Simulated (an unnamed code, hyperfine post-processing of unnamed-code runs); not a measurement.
# Hyperfine shifts in FeF3 from spin-polarised DFT, part 2 of 2

Aim: the shifts that the unpaired electrons of Fe give to the NMR lines of 19F in FeF3 at 340 K.

DFT, PBEsol+U, plane-wave PAW, default files, collinear spin, scalar-relativistic.

So far. Step 2 (Saturated spin state): Spin density in the ac plane at fractional y = 0.062, with atoms of F within 0.2 Å of it.

## 3. One ion reversed at a time

Above the ordering point the moments are not free: their couplings set the Weiss constant, which scales every shift. Reversing one ion measures these couplings, and shows at once how much of each shift that ion sends.

input.yaml reads:

```yaml
crystal:
  lattice:
    - [0.0, 5.1625, 5.1625]
    - [5.1625, 0.0, 5.1625]
    - [5.1625, 5.1625, 0.0]
  atoms:
    - { symbol: Fe, position: [0.125, 0.625, 0.125], spin: -4.0 }
    - { symbol: Fe, position: [0.125, 0.125, 0.625], spin: 4.0 }
    - { symbol: Fe, position: [0.625, 0.125, 0.125], spin: 4.0 }
    - { symbol: Fe, position: [0.125, 0.125, 0.125], spin: 4.0 }
    - { symbol: F, position: [0.0618441131, 0.0618441131, 0.4381558869] }
    - { symbol: F, position: [0.8118441131, 0.1881558869, 0.1881558869] }
    - { symbol: F, position: [0.4381558869, 0.4381558869, 0.0618441131] }
    - { symbol: F, position: [0.1881558869, 0.8118441131, 0.8118441131] }
    - { symbol: F, position: [0.8118441131, 0.8118441131, 0.1881558869] }
    - { symbol: F, position: [0.0618441131, 0.4381558869, 0.0618441131] }
    - { symbol: F, position: [0.1881558869, 0.1881558869, 0.8118441131] }
    - { symbol: F, position: [0.4381558869, 0.0618441131, 0.4381558869] }
    - { symbol: F, position: [0.8118441131, 0.1881558869, 0.8118441131] }
    - { symbol: F, position: [0.4381558869, 0.0618441131, 0.0618441131] }
    - { symbol: F, position: [0.1881558869, 0.8118441131, 0.1881558869] }
    - { symbol: F, position: [0.0618441131, 0.4381558869, 0.4381558869] }
magnetization:
  spin_polarized: true
kpoints:
  mp_grid: { grid: [4, 4, 4] }
scf:
  lower_state_search: "off"
  occupations: { method: fermi_dirac, width: 0.02 }
hamiltonian:
  xc: pbesol
  hubbard: [{ species: Fe, l: d, u_eff: 4 }]
output:
  efg: { contact_densities: true }
  forces: false
```

On the command line:

```
$ dft run input.yaml --threads 4 --pin off --max-ram 8192MiB --backend cpu --events-out ev --progress --plain --runs-dir out
```

The log of the run:

```text
[a pick of lines, long numbers rounded; other set-up, energy and force rows are left out]
[...]
atom   1  Fe V_zz =    -0.523230   η = 0.0000   by run symmetry: allowed
[...]
atom   2  Fe V_zz =    -0.755846   η = 0.4242   by run symmetry: allowed
[...]
atom   3  Fe V_zz =    -0.755846   η = 0.4242   by run symmetry: allowed
[...]
atom   4  Fe V_zz =    -0.755846   η = 0.4242   by run symmetry: allowed
[...]
atom   5  F  V_zz =   +10.393218   η = 0.3061   by run symmetry: allowed
[...]
atom   6  F  V_zz =   +10.393218   η = 0.3061   by run symmetry: allowed
[...]
atom   7  F  V_zz =   +11.234645   η = 0.2792   by run symmetry: allowed
[...]
atom   8  F  V_zz =   +11.234645   η = 0.2792   by run symmetry: allowed
[...]
atom   9  F  V_zz =   +11.234645   η = 0.2792   by run symmetry: allowed
[...]
atom  10  F  V_zz =   +11.234645   η = 0.2792   by run symmetry: allowed
[...]
atom  11  F  V_zz =   +10.393218   η = 0.3061   by run symmetry: allowed
[...]
atom  12  F  V_zz =   +10.393218   η = 0.3061   by run symmetry: allowed
[...]
atom  13  F  V_zz =   +10.393218   η = 0.3061   by run symmetry: allowed
[...]
atom  14  F  V_zz =   +10.393218   η = 0.3061   by run symmetry: allowed
[...]
atom  15  F  V_zz =   +11.234645   η = 0.2792   by run symmetry: allowed
[...]
atom  16  F  V_zz =   +11.234645   η = 0.2792   by run symmetry: allowed
[...]
Occupation matrices written to <dir>
```

The job ended after 16 s (4 threads of Arm Neoverse V2, shared host; peak memory 1.3 GiB).

The parallel state has -27395.3282 eV at zero smearing. Each flip reverses one ion with all its periodic images. It gives an energy and, by half the change of the contact field, the share of that set of ions in each shift at 340 K (ppm; atoms of one site can get unlike shares):

| atom reversed | energy (eV) | change (meV) | F |
| --- | --- | --- | --- |
| Fe1 | -27395.6277 | -299.6 | 650 / 18100 |

In mean-field theory Θ = ΔE (S + 1) / (6 S k_B): Θ = -811 K. Couplings between an ion and its own images are missing, but in this cell they lie beyond the nearest magnetic neighbours. Θ = 0 is used for the shifts.

## 4. The ladder of functionals

Spin transfer to the ligands hangs on how far the functional delocalises the open shell, so other levels show how much the fields depend on it.

Contact fields (T) with all moments parallel; times on 4 threads of Arm Neoverse V2, shared host. Each level takes the cutoff that its files ask for.

| level | moment (μB) | time | F |
| --- | --- | --- | --- |
| PBEsol +U Fe 4 eV | 20.00 | 17 s | 8.20 |
| r2SCAN +U Fe 1 eV | 20.00 | 28 s | 10.4 |
| PBEsol +U Fe 3 eV | 20.00 | 10 s | 8.45 |

## 5. Scaling to the paramagnet

The shift is δ = B · g μB (S + 1) / (3 k_B (T − Θ)) with g = 2; at 340 K and Θ = 0 K one tesla gives 4610 ppm. The anisotropy is a sum over point dipoles on the Fe ions, scaled alike; on atoms bound to Fe, spin in their own p shell adds an anisotropy that this leaves out.

| site | nucleus | δ_iso (ppm) | with the calculated Θ | reduced anisotropy (ppm) | asymmetry |
| --- | --- | --- | --- | --- | --- |
| F | 19F | 37800 | 11200 | 9680 | 0.32 |

The reduced anisotropy is δ_zz − δ_iso, with zz the principal value farthest from δ_iso. The Weiss constant adds its own doubt: exchange couplings from semilocal functionals with a U can miss even their sign, and a Θ lower by 100 K would lower every shift by 23 %.

## 6. Outcome

```json
{
 "spin of Fe": "2.50",
 "Weiss constant, mean field (rough, not used)": "-811 K",
 "19F contact shift at 340 K, Θ = 0 K": "37800 ppm"
}
```

What this shows: At 340 K the Fe moments shift 19F on F by 37800 ppm, scaled with a pure Curie law. No measured Weiss constant is at hand, and the one from single flips is too rough to scale with, so the shifts are given for a pure Curie law; the couplings found are strong, so their size is uncertain by a factor of two or more. The calculated Θ of -811 K would multiply them by 0.30. Over the levels shown that keep the moment, the field at F runs from 8.20 T (PBEsol +U Fe 4 eV) to 10.4 T (r2SCAN +U Fe 1 eV). 2 further runs of this session (trial settings, or flips that did not finish) are not shown. All this holds only well above the ordering temperature and the strongest exchange, neither of which is computed. The orbital (chemical) shift and the pseudocontact shift from g anisotropy are not included. Couplings this strong may order the moments above this temperature, where no paramagnetic shift is seen. For anions bound to the magnetic ion the point-dipole anisotropy lacks the spin in their own p orbitals, and their lines are broad and relax fast. On F total and valence fields differ by over a quarter of the total (by up to 0.38 times the total); that core part hangs on the functional and on the program's treatment of the cores, and where it exceeds the total neither size nor sign of the shift is settled. The dipole sum is for a spherical crystallite; bulk susceptibility, which broadens real lines, is left out.

[Logs are printed without paths, hosts, clocks, repeated set-up lines and the standing remarks that a program may print on its own settings, such as how far it seeks lower states.]

[Hosts, paths, dates, database ids (printed as entryN), source tags and the programs' standing remarks are cut or masked in the printed files.]
